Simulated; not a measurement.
Records of electronic-structure calculations.

## NaTiS2 (P-3m1): Hubbard U and Hund's J by constrained RPA

The structure is trigonal, space group P-3m1 (No. 164). Conventional cell: a = 3.557 Å, b = 3.557 Å, c = 6.721 Å, α = 90.00°, β = 90.00°, γ = 120.00°. Nearest to Na lie 6 S at 2.83 Å. Nearest to Ti lie 6 S at 2.50 Å. Nearest to S lie 3 Ti at 2.50 Å and 3 Na at 2.83 Å. Farther neighbours and most contacts between anions are not listed.

- method: DFT, LDA, plane waves, PAW (and 1 further level or step)
- program: unnamed code
- settings of one run: cutoff 420 eV, 12×12×4 k-mesh, smearing width 0.08 eV, default PAW, coordination {"Ti": "octahedral"}, magnetic state non-magnetic by constraint
- cost: 4 runs, 33 min in all on 4 threads of AMD EPYC 7R43, shared host (the runs of this entry)
- notes: This run has no spin polarisation although its electron count is odd. The cell and positions are those that the Materials Project relaxed with its own functionals (PBE, PBE+U or r2SCAN), kept fixed. The bands cross the Fermi level under this constraint, which need not be the crystal’s state: magnetic order, correlation or a lattice distortion may open a gap.
- Ti t2g: U 2.40 eV, U′ 1.72 eV, J 0.33 eV, bare V 13.1 eV
- Ti d: U 2.48 eV, U′ 1.84 eV, J 0.30 eV, bare V 12.8 eV
- Ti t2g + anion p: U 3.89 eV, U′ 3.05 eV, J 0.41 eV, bare V 15.0 eV
- method: constrained RPA on non-magnetic LDA, 6×6×4 mesh, static; search for lower states off

For Ti t2g, screening cuts the on-site interaction from 13.11 eV to 2.40 eV (18 %), while J goes only from 0.44 eV to 0.33 eV: the monopole is screened far more than the multipoles. U − 2J differs from U′ by +0.02 eV, so the Kanamori relation holds well.

[Runs of the session that timed out or met a known fault of the program may be left out.]

[Hosts, paths, dates, database ids (printed as entryN), source tags and the programs' standing remarks are cut or masked in the printed files.]
